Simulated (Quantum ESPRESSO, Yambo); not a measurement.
# SnTe (Fm-3m): G0W0 with Yambo, start to end, part 2 of 3

How does a plane-wave GW calculation on SnTe (Fm-3m) run from the first input to the gap?

Quantum ESPRESSO 7.5 and Yambo 5.3.0; PBE and many-body steps on it, plane waves. Known limits of the many-body steps: not at the basis limit; model gap, bands may invert with spin-orbit coupling; no spin-orbit coupling; coarse k mesh.

So far. Step 2 (Ground state): The gap is direct, at (0.000, 0.000, -0.500). Step 3 (Bands along the symmetry lines): The gap is 0.093 eV, as in the run before at this level.

The database entry behind the starting cell differs from later determinations by our own check (about 0.3 % short), so it need not match the best structure at ambient conditions.

**4. Empty states on the mesh, 4×4×4 mesh, 165 bands**

Level of this step: DFT, PBE, plane waves, norm-conserving pseudopotentials (Quantum ESPRESSO).

The sums over transitions need many empty states on a uniform mesh; this step solves for them.

The input, pw.in:

```
&control
  calculation = 'nscf'
  prefix = 'x'
  outdir = 'o'
  pseudo_dir = 'pseudo'
/
&system
  ibrav = 0
  nat = 2
  ntyp = 2
  ecutwfc = 88.0
  nbnd = 165
  force_symmorphic = .true.
/
&electrons
  conv_thr = 1e-9
  electron_maxstep = 80
  diago_full_acc = .true.
  diago_thr_init = 5e-6
/
ATOMIC_SPECIES
  Sn 118.71 Sn.upf
  Te 127.6 Te.upf
CELL_PARAMETERS angstrom
  -0.0000000000 3.1508500000 3.1508500000
  3.1508500000 -0.0000000000 3.1508500000
  3.1508500000 3.1508500000 -0.0000000000
ATOMIC_POSITIONS crystal
  Sn 0.0000000000 0.0000000000 0.0000000000
  Te 0.5000000000 0.5000000000 0.5000000000
K_POINTS automatic
  4 4 4 0 0 0
```

On the command line:

```console
OMP_NUM_THREADS=1 mpirun -n 4 pw.x -nk 4 -in pw.in > pw.out
```

Log:

```text
[banner, memory and clock lines left out]
Program PWSCF v.7.5 starts

     Atomic positions and unit cell read from directory:
     o/x.save/

     Message from routine setup:
     using ibrav=0 with symmetry is DISCOURAGED, use correct ibrav instead

     G-vector sticks info

     bravais-lattice index     =            0
     lattice parameter (alat)  =       8.4206  a.u.
     unit-cell volume          =     422.1918 (a.u.)^3
     number of atoms/cell      =            2
     number of atomic types    =            2
     number of electrons       =        46.00
     number of Kohn-Sham states=          165
     kinetic-energy cutoff     =      88.0000  Ry
     charge density cutoff     =     352.0000  Ry
     Exchange-correlation= PBE
                           (   1   4   3   4   0   0   0)

     celldm(1)=   8.420572  celldm(2)=   0.000000  celldm(3)=   0.000000
     celldm(4)=   0.000000  celldm(5)=   0.000000  celldm(6)=   0.000000

     crystal axes: (cart. coord. in units of alat)
               a(1) = (  -0.000000   0.707107   0.707107 )
               a(2) = (   0.707107  -0.000000   0.707107 )
               a(3) = (   0.707107   0.707107  -0.000000 )

     reciprocal axes: (cart. coord. in units 2 pi/alat)
               b(1) = ( -0.707107  0.707107  0.707107 )
               b(2) = (  0.707107 -0.707107  0.707107 )
               b(3) = (  0.707107  0.707107 -0.707107 )
     Pseudo is Norm-conserving + core correction, Zval = 22.0
     Generated using ONCVPSP code by D. R. Hamann
     Using radial grid of 1628 points,  6 beta functions with:
     Pseudo is Norm-conserving + core correction, Zval = 24.0
     Generated using ONCVPSP code by D. R. Hamann
     Using radial grid of 1294 points,  8 beta functions with:
     Sn               22.00   118.71000     Sn( 1.00)
     Te               24.00   127.60000     Te( 1.00)

     48 Sym. Ops., with inversion, found

   Cartesian axes

     site n.     atom                  positions (alat units)
         1        Sn     tau(   1) = (   0.0000000   0.0000000   0.0000000  )
         2        Te     tau(   2) = (   0.7071068   0.7071068   0.7071068  )

     number of k points=     8
                       cart. coord. in units 2pi/alat
        k(    1) = (   0.0000000   0.0000000   0.0000000), wk =   0.0312500
        k(    2) = (   0.1767767   0.1767767  -0.1767767), wk =   0.2500000
        k(    3) = (  -0.3535534  -0.3535534   0.3535534), wk =   0.1250000
[...]
k(    7) = (  -0.7071068   0.0000000   0.0000000), wk =   0.0937500
        k(    8) = (  -0.7071068   0.3535534   0.0000000), wk =   0.1875000

     Dense  grid:    47183 G-vectors     FFT dimensions: (  54,  54,  54)

     The potential is recalculated from file :
     o/x.save/charge-density

     Starting wfcs are   26 randomized atomic wfcs +  139 random wfcs

     Band Structure Calculation

     End of band structure calculation

          k = 0.0000 0.0000 0.0000 (  5961 PWs)   bands (ev):

  -148.3226-118.5147 -98.3463 -98.3463 -98.3463 -74.2890 -74.2890 -74.2890
   -25.6109 -25.6109 -25.6075 -25.6075 -25.6075 -10.4585 -10.4585 -10.4542
   -10.4542 -10.4542  -1.3370   6.7833   9.3285   9.3285   9.3285  14.8236
    14.8236  14.8236  16.2477  16.2477  16.2477  18.3126  18.3882  18.3882
[...]
[... 9 further rows ...]
[...]
97.7276  98.5412  98.5412  98.5412  98.7617

          k = 0.1768 0.1768-0.1768 (  5901 PWs)   bands (ev):

  -148.3226-118.5147 -98.3463 -98.3463 -98.3463 -74.2890 -74.2890 -74.2890
[...]
[... 9 further rows ...]
[...]
95.8768  97.5091  98.2359  98.9370  98.9370

          k =-0.3536-0.3536 0.3536 (  5900 PWs)   bands (ev):

  -148.3226-118.5147 -98.3463 -98.3463 -98.3463 -74.2890 -74.2890 -74.2890
[...]
52.3590  52.6671  54.3267  54.3267  54.7919  54.9574  54.9574  55.9153
     [... 9 further rows ...]
    95.1486  95.3919  95.4599  95.4599  95.5673  97.1703  97.1703  98.2508
    98.2508  98.8218  98.8218  99.1750  99.7797

          k = 0.3536 0.0000 0.0000 (  5862 PWs)   bands (ev):

     [... further k-points ...]

     highest occupied, lowest unoccupied level (ev):    11.4833   11.5768

     XML data file, pseudopotentials, collected wavefunctions
```

It took 20 s on 4 MPI ranks of Arm Neoverse V2, shared host; peak memory 0.56 GiB.

Numbers from this step:

```yaml
gap: 0.09347 eV
k_of_the_valence_top: 0, 0, -0.5
k_of_the_conduction_bottom: 0, 0, -0.5
least_direct_gap: 0.09347 eV
k_points_computed: 8
lowest_point_of_the_top_converged_band_above_the_valence_top: 87.2784 eV
```

On this mesh the gap is 0.093 eV.

**5. Conversion and set-up**

This step: Yambo 5.3.0; conversion and set-up on PBE, plane waves, norm-conserving pseudopotentials.

The states are converted to the many-body program's format and the q mesh is built.

On the command line:

```console
(cd o/x.save; p2y > p2y.log; mv SAVE ../..); yambo > setup.log
```

Log:

```text
 Yambo, version 5.3.0

 [02] CORE Variables Setup
 =========================

  [02.01] Unit cells
  ==================

  Cell kind             :  FCC
  Atoms in the cell     :  Sn  Te
  number of Sn atoms    :  1
  number of Te atoms    :  1

  List of atomic masses
  Mass of Sn    :  118.7100
  Mass of Te    :  127.6000

  List of atomic coordinates    : [cc]
  Sn1       :  0.000000  0.000000  0.000000  order 1
  Te1       :  5.954244  5.954244  5.954244  order 2

  Alat factors          :  5.954244  5.954244  5.954244 [a.u.]
  Direct lattice volume :  422.1918 [a.u.]
  Direct lattice vectors:  A[ 1 ]  A[ 2 ]  A[ 3 ]
   A[ 1 ]: -0.000000  1.000000  1.000000  [iru]
  -0.000000  5.954244  5.954244  [cc]
   A[ 2 ]:  1.000000 -0.000000  1.000000  [iru]
   5.954244 -0.000000  5.954244  [cc]
   A[ 3 ]:  1.000000  1.000000 -0.000000  [iru]
   5.954244  5.954244 -0.000000  [cc]

  Recip. lattice volume :  0.587530 [a.u.]
  Recip. lattice vectors:  B[ 1 ]  B[ 2 ]  B[ 3 ]
   B[ 1 ]: -0.500000  0.500000  0.500000  [iku]
  -0.527622  0.527622  0.527622  [cc]
   B[ 2 ]:  0.500000 -0.500000  0.500000  [iku]
   0.527622 -0.527622  0.527622  [cc]
   B[ 3 ]:  0.500000  0.500000 -0.500000  [iku]
   0.527622  0.527622 -0.527622  [cc]

  [02.02] Symmetries
  ==================

  Inversion symmetry    : yes
  Spatial inversion     : yes
  Inversion index       :  25
  K-space Time-reversal : no
  Magnetic symmetries   : no
  Group table correct   : yes
  Symmetries units      :  [cc]

   [S  1]:   1.0000     -0.33839E-16 -0.33839E-16 -0.33839E-16   1.0000      0.33839E-16  0.33839E-16  0.33839E-16   1.0000
   [S  2]:  -1.0000      0.33839E-16 -0.33839E-16  0.33839E-16  -1.0000      0.33839E-16 -0.33839E-16 -0.33839E-16   1.0000
   [S  3]:  -1.0000     -0.33839E-16  0.33839E-16  0.33839E-16   1.0000     -0.33839E-16 -0.33839E-16  0.33839E-16  -1.0000
[...]
[... 36 further rows ...]
   [S 47]: -0.33839E-16   1.0000      0.33839E-16  0.33839E-16 -0.33839E-16  -1.0000       1.0000      0.33839E-16 -0.33839E-16
   [S 48]: -0.33839E-16  -1.0000     -0.33839E-16  0.33839E-16  0.33839E-16   1.0000       1.0000     -0.33839E-16  0.33839E-16

  [02.03] Reciprocal space
  ========================

  nG shells         :   424
  nG charge         :   47183
  nG WFs            :   7025
  nC WFs            :   5961
  G-vecs. in first 42 shells:  [ Number ]
     1    9   15   27   51   59   65   89  113
    137   169   181   229   259   283   307   331   339
    387   411   459   531   537   561   609   645   701
[...]
1139  1211  1243  1291  1363  1411
  ...
  Shell energy in first 42 shells:  [ mHa ]
[...]
7098.83      7238.02      7794.79      8212.37      8908.33      9325.91      9465.11      10021.9      10439.5
    10578.6      11135.4      11553.0      11692.2      12249.0      12666.5      13362.5      13780.1      13919.3
[...]
BZ  K-points                                      :   64

  K/Q-points units:
  rlu = crystal or reduced units; cc = cartesian coordinates; iku = interal k-units

  K [1]          [rlu]:  0.000000  0.000000  0.000000
         WF components:   5961
  K [2]          [rlu]: -0.66760E-18 -0.66760E-18  0.25000
         WF components:   5901
  K [3]          [rlu]:  0.13352E-17  0.13352E-17 -0.50000
         WF components:   5900
  K [4]          [rlu]:  0.24960E-17  0.25000      0.25000
         WF components:   5862
  K [5]          [rlu]: -0.27206E-16  0.25000     -0.50000
         WF components:   5867
  [... 2 further k-points ...]
  K [8]          [rlu]:  0.250000 -0.500000 -0.250000
         WF components:   5876

  [02.05] Energies & Occupations
  ==============================

  [X] === General ===
  [X] Electronic Temperature                        :  0.000000  0.000000 [eV K]
  [X] Bosonic    Temperature                        :  0.000000  0.000000 [eV K]
  [X] Finite Temperature mode                       : no
  [X] El. density                                   :  0.73527E+24 [cm-3]
  [X] Fermi Level                                   :  11.48335 [eV]

  [X] === Gaps and Widths ===
  [X] Conduction Band Min                           :  0.093469 [eV]
  [X] Valence Band Max                              :  0.000000 [eV]
  [X] Filled Bands                                  :  23
  [X] Empty Bands                                   :   24  165
  [X] Direct Gap                                    :  0.093469 [eV]
  [X] Direct Gap localized at k                     :  3
  [X] Indirect Gap                                  :  0.093469 [eV]
  [X] Indirect Gap between kpts                     :  3  3
  [X] Last valence band width                       :  3.754438 [eV]
  [X] 1st conduction band width                     :  3.246796 [eV]

  E @ K [1]:  [eV]
  -159.8060 -129.9981 -109.8296 -109.8296 -109.8296  -85.7723  -85.7723  -85.7723
  -37.09420 -37.09420 -37.09082 -37.09082 -37.09082 -21.94186 -21.94186 -21.93756
  -21.93756 -21.93756 -12.82031  -4.70001  -2.15487  -2.15487  -2.15487   3.34027
[...]
occ @ K [1]
[...]
E @ K [2]:  [eV]
[...]
occ @ K [2]
[...]
E @ K [3]:  [eV]
[...]
occ @ K [3]
[...]
E @ K [4]:  [eV]
[...]
occ @ K [4]
[...]
E @ K [5]:  [eV]
[...]
occ @ K [5]
[...]
[... 2 further k-points ...]
  E @ K [8]:  [eV]
[...]
occ @ K [8]
[...]
0.000000  0.000000  0.000000  0.000000  0.000000  0.000000  0.000000  0.000000
   0.000000  0.000000  0.000000  0.000000  0.000000  0.000000  0.000000  0.000000

 [03] Transferred momenta grid and indexing
 ==========================================

 IBZ Q-points                                      :   8
 BZ  Q-points                                      :   64

 K/Q-points units:
 rlu = crystal or reduced units; cc = cartesian coordinates; iku = interal k-units

 Q [1]          [rlu]:  0.000000  0.000000  0.000000
 Q [2]          [rlu]:  0.78548E-18  0.78548E-18  0.25000
 Q [3]          [rlu]: -0.15710E-17 -0.15710E-17 -0.50000
[...]
Q [7]          [rlu]: -0.49919E-17 -0.50000     -0.50000
 Q [8]          [rlu]:  0.250000 -0.500000 -0.250000

  [03.01] X indexes
  =================

   [03.01.01] Sigma indexes
   ========================

 [06] Game Over & Game summary
```

(Part 2 of 3 ends here.)

[Paths, hosts, dates, memory and timing lines, banners, echoed tables and standing remarks are left out of the program output.]

[Logs are printed without paths, hosts, clocks, repeated set-up lines and the standing remarks that a program may print on its own settings, such as how far it seeks lower states.]

[Runs of the session that timed out or met a known fault of the program may be left out.]

[Hosts, paths, dates, database ids (printed as entryN), source tags and the programs' standing remarks are cut or masked in the printed files.]
